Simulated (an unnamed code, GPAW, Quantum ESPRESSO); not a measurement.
# Simulated XPS, UPS and emission spectra of NbP

Aim: the valence spectrum of NbP from He I to hard X-rays, and which orbitals make each feature.

Method: DFT, PBE, plane-wave PAW, default files, scalar-relativistic, in the first sound run; inputs show where later runs differ, in the unnamed code, Quantum ESPRESSO 7.5 and GPAW 26.7.0.

**1. The starting structure**

The structure is tetragonal, space group I4_1md (No. 109). Conventional cell: a = 3.350 Å, b = 3.350 Å, c = 11.480 Å, α = 90.00°, β = 90.00°, γ = 90.00°. Nearest to Nb lie 6 P at 2.55 Å. P has 6 Nb at 2.55 Å nearest. Farther neighbours are not listed.

**2. Self-consistent run, DOS and bands**

First the ground state, then the DOS by atom and shell, which the cross sections turn into spectra. The DOS is taken on a denser mesh than the density.

input.yaml

```yaml
crystal:
  lattice:
    - [-1.6749232544, 1.6749232544, 5.7401081759]
    - [1.6749232544, -1.6749232544, 5.7401081759]
    - [1.6749232544, 1.6749232544, -5.7401081759]
  atoms:
    - { symbol: Nb, position: [0.2498808, 0.7498808, 0.5] }
    - { symbol: Nb, position: [0.4998808, 0.4998808, 0.0] }
    - { symbol: P, position: [0.83274777, 0.33274777, 0.5] }
    - { symbol: P, position: [0.08274777, 0.08274777, 0.0] }
kpoints:
  mp_grid: { grid: [10, 10, 10] }
  band_path:
    path:
      - [[0.0, 0.0, 0.0], [0.0, 0.0, 0.5], [0.25, 0.25, 0.25], [0.0, 0.5, 0.0], [0.0, 0.0, 0.0], [0.5, 0.5, -0.5], [0.271286, 0.728714, -0.271286]]
      - [[-0.271286, 0.271286, 0.271286], [0.0, 0.0, 0.0]]
      - [[0.0, 0.0, 0.5], [-0.042572, 0.042572, 0.5]]
      - [[0.5, 0.5, -0.042572], [0.5, 0.5, -0.5]]
    npoints: 10
scf:
  occupations: { method: fermi_dirac, width: 0.02 }
  n_extra_bands: 12
hamiltonian:
  xc: pbe
  pseudopotentials: { kind: paw }
output:
  forces: true
  stress: true
  dos:
    projected: true
    de: 0.05
    e_range: [-30, 12]
    nscf_kmesh: { grid: [18, 18, 18] }
  fatbands: true
  write_density: true
  write_potential: true
  elf: true
  volumetric_format: npy
```

Command:

```bash
$ dft run input.yaml --threads 4 --pin off --max-ram 8192MiB --backend cpu --events-out ev --progress --plain --runs-dir out
```

Numbers of over 12 decimals in the logs are rounded to 6 here.

The log of the run:

```text
basis.fft_grid_basis auto: the FFT boxes are laid along the combinations [[1, -1, 0], [0, 1, 0], [1, 0, 1]] of the cell's own vectors, 4.737, 6.210 and 3.350 Å long. The dense box has 32×45×24 points. Along the cell's own vectors, as sized, it would have 45×45×45, 2.64 times as many. Of the 8 symmetry operations that the crystal satisfies within crystal.symmetry.tolerance (time reversal apart; of a slab, those that k [...]
scf.n_extra_bands = 12 over 18 filled bands (N_el = 36.0): the run solves 30 bands
Engine: dft, aarch64-unknown-linux-gnu
Pseudopotentials: kind: paw
Pseudopotential: Nb, paw, valence charge 13, recommended cutoff 420 eV (normal), Nb.paw
Pseudopotential: P, paw, valence charge 5, recommended cutoff 420 eV (normal), P.paw
Functional definition: PBE
  parameter kappa = 0.804
  parameter beta = 0.066725
  exchange = pbe_x(kappa = kappa, mu = beta*pi^2/3)
  correlation = pbe_c(beta = beta)
Crystal: 4 atoms, lattice volume = 64.412 Å³
Basis set: ecut = 420 eV, 1231 PW (Γ), FFT grids on a1−a2, a2, a1+a3, exchange–correlation on 64×90×48 points (8 copies of the dense FFT grid, shifted against one another)
Bands: 30, of which v1, the nominal top of the filled ones, is band 18 counted from 1 (17 counted from 0)
Symmetry: 8 space group operations
Space group: I41md (ITA 109), of the structure as read, at distance tolerance 4.0e-5 Å
k-points: 102 of 1000 (time reversal used)
Non-local potential: Nb, projectors of the file, l = 0: 3, l = 1: 2, l = 2: 2, l = 3: 1
Non-local potential: P, projectors of the file, l = 0: 2, l = 1: 2, l = 2: 2
PAW form: soft (Blöchl's): semilocal exchange-correlation on the pseudo side does not see the compensation charge
PAW one-centre angular grid: Nb, 590 points (default); XC on 64 Gauss nodes
PAW one-centre angular grid: P, 110 points (default); XC on 64 Gauss nodes
Initial density: superposition of atomic densities (neutral atoms: chi_scale 0, normalization atom), corrected by the library's trained network
Initial wavefunctions: pseudopotential atomic-orbital guess
Functional: x = pbe(κ = 0.804, μ = 0.219515), c = pbe(β = 0.066725)
SCF iter   1: F=—  HF=-10620.064063 eV  |F-HF|=—  |Δ(HF+E_count)|=         —  Δρ=8.18e-3  dr2=3.11e-2  ethr=1.77e-3  ⟨swp⟩=6.0  Hψ=15087  notcnv=0  defer=43
preconditioner: auto → none  [insulator: Δε(μ)=0.052 eV  Ē_g=9.409 eV  σ=0.020 eV  W_gap=0.53  n_scr=12 (ndim 8)  ℏωp=20.7 eV  f_vac=0.000  D(μ)=0.72/eV (n_scr^D=2)  ε∞_Penn≈5.8]
SCF iter   2: F=—  HF=-10620.062247 eV  |F-HF|=—  |Δ(HF+E_count)|=   1.82e-3  Δρ=3.80e-3  dr2=5.05e-3  ethr=8.65e-5  ⟨swp⟩=2.0  Hψ=4662  notcnv=0  defer=428
SCF iter   3: F=—  HF=-10620.063102 eV  |F-HF|=—  |Δ(HF+E_count)|=   8.55e-4  Δρ=6.35e-4  dr2=1.45e-4  ethr=1.40e-5  ⟨swp⟩=2.7  Hψ=4309  notcnv=0  defer=428
SCF iter   4: F=—  HF=-10620.063136 eV  |F-HF|=—  |Δ(HF+E_count)|=   3.35e-5  Δρ=1.00e-4  dr2=2.92e-6  ethr=4.02e-7  ⟨swp⟩=2.4  Hψ=3830  notcnv=0  defer=428
SCF iter   5: F=—  HF=-10620.063135 eV  |F-HF|=—  |Δ(HF+E_count)|=   3.06e-8  Δρ=2.22e-5  dr2=1.19e-7  ethr=8.12e-9  ⟨swp⟩=2.5  Hψ=4272  notcnv=0  defer=428
SCF iter   6: F=-10620.063136 eV  HF=-10620.063136 eV  |F-HF|=1.91e-10  |Δ(HF+E_count)|=   6.09e-8  Δρ=4.60e-6  dr2=6.66e-9  ethr=2.78e-10  ⟨swp⟩=12.4  Hψ=18347  notcnv=0
SCF 1 converged in 6 iterations: F = -10620.063136 eV  dr2 = 6.66e-9
  greatest PAW one-centre occupation: 0.998 electrons in one spin orbital (limit 2), on the Nb atom at site 1 (counted from 0), in its partial waves of l = 0
NSCF: frozen V_eff on 94 k-points
NSCF: frozen V_eff on 480 k-points
SCF converged after 6 iterations
Free energy (F): -10620.063136 eV
Harris-Foulkes:  -10620.063136 eV  (|F-HF|=1.91e-10)
Internal energy: -10620.062123 eV  (E = F + TS)
E sigma→0 (E₀):  -10620.062629 eV
Entropy (-TS):   -0.001012 eV (-0.253 meV/atom)
Fermi energy:    14.852669 eV
--- Per-component energies (eV) ---
  E_band       = -147.506174
  E_kinetic    = 933.289878
  E_local      = -1727.499346  (includes V_loc(G=0)·N_el)
  E_nonlocal   = 304.731489
  E_hartree    = 561.362229
  E_xc         = -477.274308
  E_vxc        = -551.842113  (∫ρ·V_xc dr)
  E_paw        = -7284.818491  (= ΣΔE_a)
  E_vpaw       = -228.912266  (= ΣTr[D̂ρ^β])
  E_aug_tail   = 0.000022  (compensation charges beyond the density's cutoff)
  E_ewald      = -2929.853596
  E_smearing   = -0.001012  (= −TS)
  E_closure    = 0.000000  (closes the sum)
  Σ components = -10620.063136   (vs F -10620.063136, Δ=0.00e0)
--- Forces (eV/Å), atoms counted from 1 ---
  atom   1  Nb     0.00000000     0.00000000     0.01213950
  atom   2  Nb    -0.00000000     0.00000000     0.01213950
  atom   3  P      0.00000000    -0.00000000    -0.01212509
  atom   4  P     -0.00000000     0.00000000    -0.01212509
  max |Σ_I F_I| component: 2.88e-5 eV/Å
--- Stress (GPa, compression-positive) ---
       -1.031926       0.000000      -0.000000
        0.000000      -1.031926      -0.000000
       -0.000000       0.000000      -1.129095
  P = ⅓ Tr σ = -1.0643 GPa (-10.643 kbar)
--- Band table (eV; the first three rows and the last of 102) ---
  k-point 0: bands = [... 14 lower, 12.7284, 13.1452, 13.4987, 13.4987, 15.6842, 16.4460, 17.4972, 17.9836, ... 8 higher]
  k-point 1: bands = [... 14 lower, 12.4852, 12.9844, 13.6288, 13.7613, 15.3189, 15.8628, 17.4829, 17.5577, ... 8 higher]
  k-point 2: bands = [... 14 lower, 11.9832, 13.1148, 14.0531, 14.1811, 15.0043, 15.4543, 16.9288, 17.9484, ... 8 higher]
  k-point 101: bands = [... 14 lower, 12.1998, 12.1998, 14.3269, 14.3269, 16.0402, 16.0402, 17.1462, 17.1462, ... 8 higher]
```

Elapsed: 24 s, on 4 threads of Arm Neoverse V2, shared host; peak memory 0.72 GiB; 94 s of CPU time.

This step gave:

```yaml
free_energy: -10620.0631 eV
energy_at_zero_smearing: -10620.0626 eV
smearing_term_ts: 0.001012 eV
fermi_energy: 14.85 eV
symmetry_operations: 8
pressure: -1.064 GPa
zero_of_energy: Fermi level
share_of_occupied_states_in_no_projected_shell: 0.0129 of the occupied states in the window
dos_at_the_fermi_level: 0.0896 states/eV/cell
```

The electronic bands at the labelled points (eV, zero at the Fermi level; # counts the bands kept):

```
     point     #7     #8     #9    #10   #11   #12   #13   #14
         Γ  -2.13  -1.71  -1.36  -1.36  0.83  1.59  2.64  3.12
   halfway  -3.13  -1.96  -0.69  -0.59  0.14  1.16  1.91  3.28
         X  -2.85  -2.85  -0.43  -0.43  2.95  2.95  3.04  3.04
   halfway  -2.87  -2.87  -0.42  -0.42  2.95  2.95  3.04  3.04
         P  -2.90  -2.90  -0.41  -0.41  2.96  2.96  3.02  3.02
   halfway  -2.78  -2.56  -0.89  -0.77  1.19  2.45  2.80  3.12
         N  -2.31  -1.87  -1.51  -0.13  0.07  1.30  2.43  2.62
   halfway  -1.81  -1.81  -1.63  -0.57  0.28  1.09  1.62  2.50
         Γ  -2.13  -1.71  -1.36  -1.36  0.83  1.59  2.64  3.12
   halfway  -2.41  -2.08  -0.91  -0.91  0.93  1.46  2.68  2.68
         M  -2.66  -2.66  -0.53  -0.53  1.18  1.18  2.29  2.29
   halfway  -2.62  -1.92  -1.58   0.03  0.31  1.22  2.09  2.67
         S  -2.29  -2.19  -1.46  -0.15  0.12  1.62  2.38  2.66
jump to S0  -2.29  -2.19  -1.46  -0.15  0.12  1.62  2.38  2.66
   halfway  -1.83  -1.62  -1.53  -0.70  0.31  0.97  1.63  2.50
         Γ  -2.13  -1.71  -1.36  -1.36  0.83  1.59  2.64  3.12
 jump to X  -2.85  -2.85  -0.43  -0.43  2.95  2.95  3.04  3.04
   halfway  -2.84  -2.84  -0.44  -0.44  2.87  2.87  3.09  3.09
         R  -2.83  -2.83  -0.47  -0.47  2.74  2.74  3.12  3.12
 jump to G  -2.83  -2.83  -0.47  -0.47  2.74  2.74  3.12  3.12
   halfway  -2.69  -2.69  -0.99  -0.99  1.66  1.66  2.32  2.32
         M  -2.66  -2.66  -0.53  -0.53  1.18  1.18  2.29  2.29
```

Of the projections kept (Nb s, Nb d, P s, P p, not projected), the largest for each band there; the rest of the weight can lie on other orbitals:

```csv
point,#7,#8,#9,#10,#11,#12,#13,#14
Γ,Nb d 0.90,Nb d 0.89,P p 0.53,P p 0.53,Nb d 0.97,Nb d 0.98,Nb d 0.60,Nb d 0.50
X,P p 0.65,P p 0.65,Nb d 0.61,Nb d 0.61,Nb d 0.92,Nb d 0.92,Nb d 0.86,Nb d 0.86
P,P p 0.60,P p 0.60,Nb d 0.57,Nb d 0.57,Nb d 0.91,Nb d 0.91,Nb d 0.91,Nb d 0.91
N,Nb d 0.60,P p 0.55,Nb d 0.92,Nb d 0.56,Nb d 0.97,Nb d 0.92,Nb d 0.63,Nb d 0.84
Γ,Nb d 0.90,Nb d 0.89,P p 0.53,P p 0.53,Nb d 0.97,Nb d 0.98,Nb d 0.60,Nb d 0.50
M,Nb d 0.92,Nb d 0.92,P p 0.93,P p 0.93,Nb d 0.98,Nb d 0.98,Nb d 0.96,Nb d 0.96
```

The DOS has structure finer than the step of the table below, so its rows give means over 1 eV, whole bins alone (the curve runs from -14.2 to 7.12 eV). Peaks (eV: height): total -10.2: 6.02, -2.9: 5.06, -0.6: 4.98, 2.9: 5.07; Nb 4d -0.6: 4.01, 1.3: 2.41, 2.9: 3.44, 3.8: 2.53; P 3p -5.3: 2.47, -3.7: 1.87, -2.9: 2.77, 4.7: 1.33; P 3s -10.2: 3.95, 3.8: 0.649; Nb 5s -11.2: 0.288, -5.3: 0.278, 5.4: 0.343, 6.8: 0.678.

* holds the states left over by the projection beside any projected weight of its own. DOS against E, zero at the Fermi level; means over each step; values in states/eV/cell:

```csv
E (eV),total,Nb 4d,P 3p,P 3s,Nb 5s,Nb 5p*
-13,0.0288,3.4e-4,1.6e-4,0.0112,0.0168,9.9e-5
-12,0.467,0.0164,0.0131,0.216,0.213,0.00751
-11,1.48,0.196,0.0604,0.914,0.277,0.0364
-10,2.02,0.549,0.0369,1.34,0.0582,0.0347
-9,0,0,0,0,0,0
-8,0,0,0,0,0,0
-7,0,0,0,0,0,0
-6,0.985,0.281,0.542,0.0276,0.120,0.0146
-5,2.51,0.901,1.36,0.0517,0.150,0.0419
-4,2.54,0.917,1.42,0.0646,0.0830,0.0565
-3,3.64,1.56,1.90,0.0329,0.0658,0.0763
-2,2.44,1.31,1.04,0.0152,0.0307,0.0526
-1,3.20,2.54,0.412,0.0302,0.101,0.125
0,1.27,1.03,0.162,0.00873,0.0166,0.0535
1,2.07,1.75,0.210,0.0213,0.0169,0.0784
2,2.52,1.93,0.353,0.0920,0.0340,0.111
3,3.94,2.69,0.700,0.267,0.0949,0.192
4,3.47,1.82,0.863,0.393,0.139,0.256
5,2.05,0.914,0.773,0.0695,0.112,0.184
6,1.65,0.538,0.555,0.0354,0.241,0.282
```

Sums over each group's atoms; a table of it gives point samples, which can step over narrow peaks. The DOS of the group by E, zero at the Fermi level; values in states/eV:

| E (eV) | Nb1: Nb 4d | P3: P 3p | P3: P 3s | Nb1: Nb 5s |
| --- | --- | --- | --- | --- |
| -13 | 0 | 0 | 0 | 0 |
| -12 | 0.0133 | 0.0119 | 0.208 | 0.219 |
| -11 | 0.144 | 0.0566 | 0.756 | 0.285 |
| -10 | 0.499 | 0.0163 | 1.08 | 0.0191 |
| -9 | 0 | 0 | 0 | 0 |
| -8 | 0 | 0 | 0 | 0 |
| -7 | 0 | 0 | 0 | 0 |
| -6 | 0.262 | 0.591 | 0.0354 | 0.155 |
| -5 | 0.938 | 1.37 | 0.0518 | 0.147 |
| -4 | 0.944 | 1.43 | 0.0638 | 0.0927 |
| -3 | 1.57 | 1.98 | 0.0291 | 0.0699 |
| -2 | 1.26 | 0.896 | 0.0109 | 0.0311 |
| -1 | 2.51 | 0.345 | 0.0282 | 0.135 |
| 0 | 0.255 | 0.0366 | 0.00135 | 0.00144 |
| 1 | 1.63 | 0.191 | 0.0178 | 0.0146 |
| 2 | 1.91 | 0.383 | 0.103 | 0.0314 |
| 3 | 2.87 | 0.756 | 0.262 | 0.111 |
| 4 | 2.22 | 1.01 | 0.514 | 0.173 |
| 5 | 0.687 | 0.582 | 0.0446 | 0.0414 |
| 6 | 0.546 | 0.567 | 0.0272 | 0.230 |
| 7 | 0.236 | 0.373 | 0.123 | 0.620 |

This run's widths, added to any smearing of the DOS itself: Gaussian 0.6 eV, Lorentzian 0.1 eV plus 0.08 an eV of depth. The intensity by binding energy, zero at the Fermi level; values in % of the maximum within 13 eV:

```
binding energy (eV)  21.2 eV  150 eV  900 eV  1486.7 eV  9251.7 eV
                 -1     1.86    2.03    2.07       2.09       1.08
                  0     23.0    19.2    23.2       23.2       9.27
                  1     92.0    74.3    92.3       92.2       37.7
                  2     56.6    67.9    62.4       61.4       23.9
                  3     63.2    93.1    74.5       73.2       30.7
                  4     39.8    66.1    50.0       49.5       25.4
                  5     34.4    58.3    43.9       43.7       25.4
                  6     15.5    28.8    21.1       21.4       15.8
                  7     3.04    5.90    4.79       5.15       5.03
                  8     1.92    4.33    4.08       4.80       6.33
                  9     3.18    8.36    8.71       10.8       16.2
                 10     13.4    37.1    40.0       50.1       77.5
                 11     8.86    32.7    34.5       44.3       76.1
                 12        -    12.0    12.5       16.4       32.3
                 13        -    4.11    4.26       5.57       10.8
                 14        -    1.82    1.86       2.38       4.21
```

Maxima picked by a test of local sharpness, so broad peaks and shoulders can be missing; peaks within 0.45 eV of a curve's cut are left out. Valence peaks, by row:

```csv
photon energy (eV),binding energy (eV),height (% of the maximum within 13 eV),main shell,its share (%)
21.2,10.3,15.85,Nb 4d,95
21.2,5.15,35.41,Nb 4d,89.15
21.2,2.55,71.04,Nb 4d,92.07
21.2,0.75,100,Nb 4d,98.52
150,10.4,46.45,P 3s,73.72
150,5.2,60.3,P 3p,61.57
150,2.65,100,P 3p,56.19
150,0.75,79.54,Nb 4d,81.02
900,10.4,49.76,P 3s,68.09
900,5.15,45.23,Nb 4d,66.19
900,2.6,82.05,Nb 4d,75.34
900,0.75,100,Nb 4d,93.4
1487,10.4,62.83,P 3s,73.9
1487,5.15,45.09,Nb 4d,65.99
1487,2.6,80.42,Nb 4d,76.4
1487,0.75,100,Nb 4d,92.83
9252,10.45,100,P 3s,87.01
9252,5.25,26.73,Nb 4d,35.09
9252,2.65,32.19,Nb 4d,60.43
9252,0.8,40.69,Nb 4d,72.59
```

Shapes are the site's partial DOS without matrix elements, which overweights lines from ligand s bands. Table of intensity by emission energy less the core level's binding energy, zero at the Fermi level; read off at these points; values in % of the unpolarised maximum:

| emission energy less the core level's binding energy (eV) | Nb L-beta2 | P K-beta | P K-beta, E along x | P K-beta, E along y | P K-beta, E along z | P L2,3 |
| --- | --- | --- | --- | --- | --- | --- |
| -14.0 | 3.11 | 0.702 | 0.700 | 0.700 | 0.705 | 2.83 |
| -13.0 | 4.70 | 1.03 | 1.01 | 1.01 | 1.06 | 6.79 |
| -12.0 | 8.07 | 1.85 | 1.79 | 1.79 | 1.98 | 21.9 |
| -11.0 | 14.4 | 3.31 | 3.15 | 3.15 | 3.62 | 62.1 |
| -10.0 | 16.8 | 3.23 | 3.12 | 3.12 | 3.43 | 72.9 |
| -9.0 | 12.0 | 2.88 | 2.90 | 2.90 | 2.83 | 12.1 |
| -8.0 | 11.5 | 4.34 | 4.45 | 4.45 | 4.13 | 4.41 |
| -7.0 | 16.6 | 9.53 | 9.82 | 9.82 | 8.96 | 2.47 |
| -6.0 | 31.4 | 36.2 | 36.8 | 36.8 | 34.9 | 3.52 |
| -5.0 | 49.4 | 66.6 | 71.1 | 71.1 | 57.6 | 4.69 |
| -4.0 | 64.7 | 76.9 | 82.0 | 82.0 | 66.7 | 5.34 |
| -3.0 | 84.9 | 96.7 | 92.4 | 92.4 | 105 | 3.09 |
| -2.9 | 86.5 | 98.8 | 93.2 | 93.2 | 110 | 2.88 |
| -2.8 | 87.9 | 99.8 | 93.3 | 93.3 | 113 | 2.71 |
| -2.0 | 92.4 | 61.9 | 54.7 | 54.7 | 76.1 | 1.55 |
| -1.0 | 99.8 | 28.7 | 32.9 | 32.9 | 20.1 | 2.57 |
| 0.0 | 59.4 | 10.8 | 11.1 | 11.1 | 10.1 | 0.465 |
| 1.0 | 23.4 | 3.55 | 3.61 | 3.61 | 3.42 | 0.258 |

Shapes are the site's partial DOS without matrix elements, which overweights lines from ligand s bands. Emission peaks, by row:

| line | energy (eV) | height (%) |
| --- | --- | --- |
| Nb L-beta2 | -10.3 | 17.32 |
| Nb L-beta2 | -1.05 | 100 |
| P K-beta | -5.15 | 67.78 |
| P K-beta | -2.75 | 100 |
| P K-beta, E along x | -5.1 | 71.87 |
| P K-beta, E along x | -2.85 | 93.43 |
| P K-beta, E along y | -5.1 | 71.87 |
| P K-beta, E along y | -2.85 | 93.43 |
| P K-beta, E along z | -5.25 | 60 |
| P K-beta, E along z | -2.7 | 113.9 |
| P K-beta, E along z | -0.6 | 19.45 |
| P L2,3 | -10.35 | 100 |

Valence density in the ac plane of the conventional cell at fractional y = 0.000, with atoms of Nb and P within 0.2 Å of it. It is the smooth field of the valence electrons, not physical close to the nuclei.

Ten even steps from '0' (0.1 e/Å³) to '9' (5.0 e/Å³), each cell a mean:
```
00013799962000
00001233210000
11100000000111
00110000000100
00110000000110
00000000000000
00000000000000
00000000000000
00000111100000
00001000011000
00001100011000
00000000000000
00000000000000
00000000000000
00000000000000
00000000000000
65210000000135
99731000001489
99620000001379
32100000000023
00000000000000
00000000000000
00001356521000
00014899973100
```
Columns run along a (3.3 Å), rows up along c (11.5 Å), edges of the conventional cell, whose origin can differ from the input's. Atoms in or near the plane, at fractional coordinates: Nb at (0.50, 0.00), Nb at (0.00, 0.25), P at (0.50, 0.58), P at (0.00, 0.83).

ELF in the ac plane of the conventional cell at fractional y = 0.000, with atoms of Nb and P within 0.2 Å of it. It is the smooth field of the valence electrons, not physical close to the nuclei.

Ten even steps from '_' (0.06) to '@' (0.81), each cell a mean:
```
==--::--##%%##**##%%**::::==
@@%%**==--==++**++==--==##%%
##%%@@%%**--::..::==**%%%%##
__..**@@%%**--::--##@@%%==__
__::**@@%%++--::--**@@%%++..
####%%##**==--::--++**%%%%##
====------==========----====
____..--++##%%@@%%##++::..__
__..--**%%%%######%%##++::__
..--**%%%%--____..++%%%%++::
--==%%@@@@**::..::##@@@@##==
--==**%%@@%%####%%@@@@%%++==
============================
++++--::..________....--==++
====--::..__________..::--==
----::..................::--
%%##++--....::--::....==**##
--**%%**::..::--::..--##%%++
**%%%%**::..----::..--##%%##
**++==--::--++++==--::--==++
....::::--==========--::::..
::::::::::::------::::::::::
::......==**##%%##++--....::
::....--##%%**==**%%**::..::
```
Columns run along a (3.3 Å), rows up along c (11.5 Å), edges of the conventional cell, whose origin can differ from the input's. Atoms in or near the plane, at fractional coordinates: Nb at (0.50, 0.00), Nb at (0.00, 0.25), P at (0.50, 0.58), P at (0.00, 0.83).

Electrostatic potential energy in the ac plane of the conventional cell at fractional y = 0.000, with atoms of Nb and P within 0.2 Å of it. With pseudopotentials it is smooth inside the atoms' cores, unlike the true potential.

Values in eV, 24 rows by 14 columns, each cell a mean:
```
 15  14   9  -2 -23 -47 -60 -62 -58 -40 -16   2  11  14
 11  11  11   8   2  -9 -16 -19 -15  -5   4   9  11  11
-23 -18  -5   6  10  11  11  11  11  11  10   3  -9 -20
-57 -52 -33  -7   8  14  16  16  15  13   5 -15 -41 -54
-51 -46 -26  -4   9  14  16  16  15  13   7 -10 -34 -48
 -8  -4   5  11  14  15  15  15  15  15  13   9   2  -5
 15  15  16  16  16  16  16  16  16  16  16  16  16  15
 18  18  18  17  15  13  12  11  12  14  16  17  18  18
 18  18  16  12   5  -9 -20 -23 -18  -4   7  14  17  18
 17  17  14   6 -15 -41 -54 -57 -52 -33  -7   9  15  17
 17  16  14   7  -9 -34 -48 -52 -46 -26  -3  10  15  16
 16  16  16  14  10   2  -5  -8  -4   5  11  15  16  16
 17  17  17  17  17  16  15  15  16  16  17  17  17  17
 18  18  18  18  18  18  18  18  18  18  18  18  18  18
 17  17  17  18  18  18  18  18  18  18  18  18  17  17
  5   7  10  13  15  17  17  17  17  16  15  12   9   6
-37 -31 -17  -2   9  14  16  16  16  12   6  -6 -22 -33
-66 -64 -47 -21   0  11  15  16  14   9  -5 -29 -55 -65
-62 -58 -39 -16   3  12  16  16  15  10  -2 -23 -47 -60
-19 -15  -4   5  12  16  17  18  17  15  10   3  -8 -16
 11  11  13  15  16  16  16  17  16  16  15  14  12  11
 16  16  15  14  12   9   6   5   7  10  12  14  15  16
 16  15  12   6  -6 -22 -33 -37 -31 -17  -2   8  13  15
 15  14   8  -5 -29 -55 -65 -66 -64 -47 -22   0  11  14
```
Columns run along a (3.3 Å; values clipped at the 3rd and 97th percentile), rows up along c (11.5 Å), edges of the conventional cell, whose origin can differ from the input's. Atoms in or near the plane, at fractional coordinates: Nb at (0.50, 0.00), Nb at (0.00, 0.25), P at (0.50, 0.58), P at (0.00, 0.83).

Recipe: projected DOS times atomic cross section and asymmetry factor (linear light, 54.7° from the polarisation), occupied states only, Fermi edge at 300 K, a Lorentzian width of 0.1 eV growing by 0.08 eV per eV of binding energy, and a resolution of 0.6 eV. Curves are cut 10 eV under the photon energy, above any shell that the free atom's threshold puts out of reach, or at the lower edge of the window: 11.2 eV at 21.2 eV, 14.2 eV at 150 eV, 14.2 eV at 900 eV, 14.2 eV at 1486.7 eV and 14.2 eV at 9251.7 eV. A star in tables and legends marks shells that hold the states left over by the projection (1.3 % of the filled ones), a stand-in for orbitals that the files don't project on. Matrix elements of the solid and inelastic losses aren't modelled, nor non-dipole terms, which matter above 3 keV.

(Continued in part 2 of 9.)

[Logs are printed without paths, hosts, clocks, repeated set-up lines and the standing remarks that a program may print on its own settings, such as how far it seeks lower states.]

[Hosts, paths, dates, database ids (printed as entryN), source tags and the programs' standing remarks are cut or masked in the printed files.]

[Maps of the electrostatic potential energy from the unnamed code leave out the sawtooth potential of an applied field or a dipole correction, so their vacuum need not be flat; work functions include it.]

[Peak lists hold at most the 14 tallest peaks of each spectrum; further lines can be left out.]
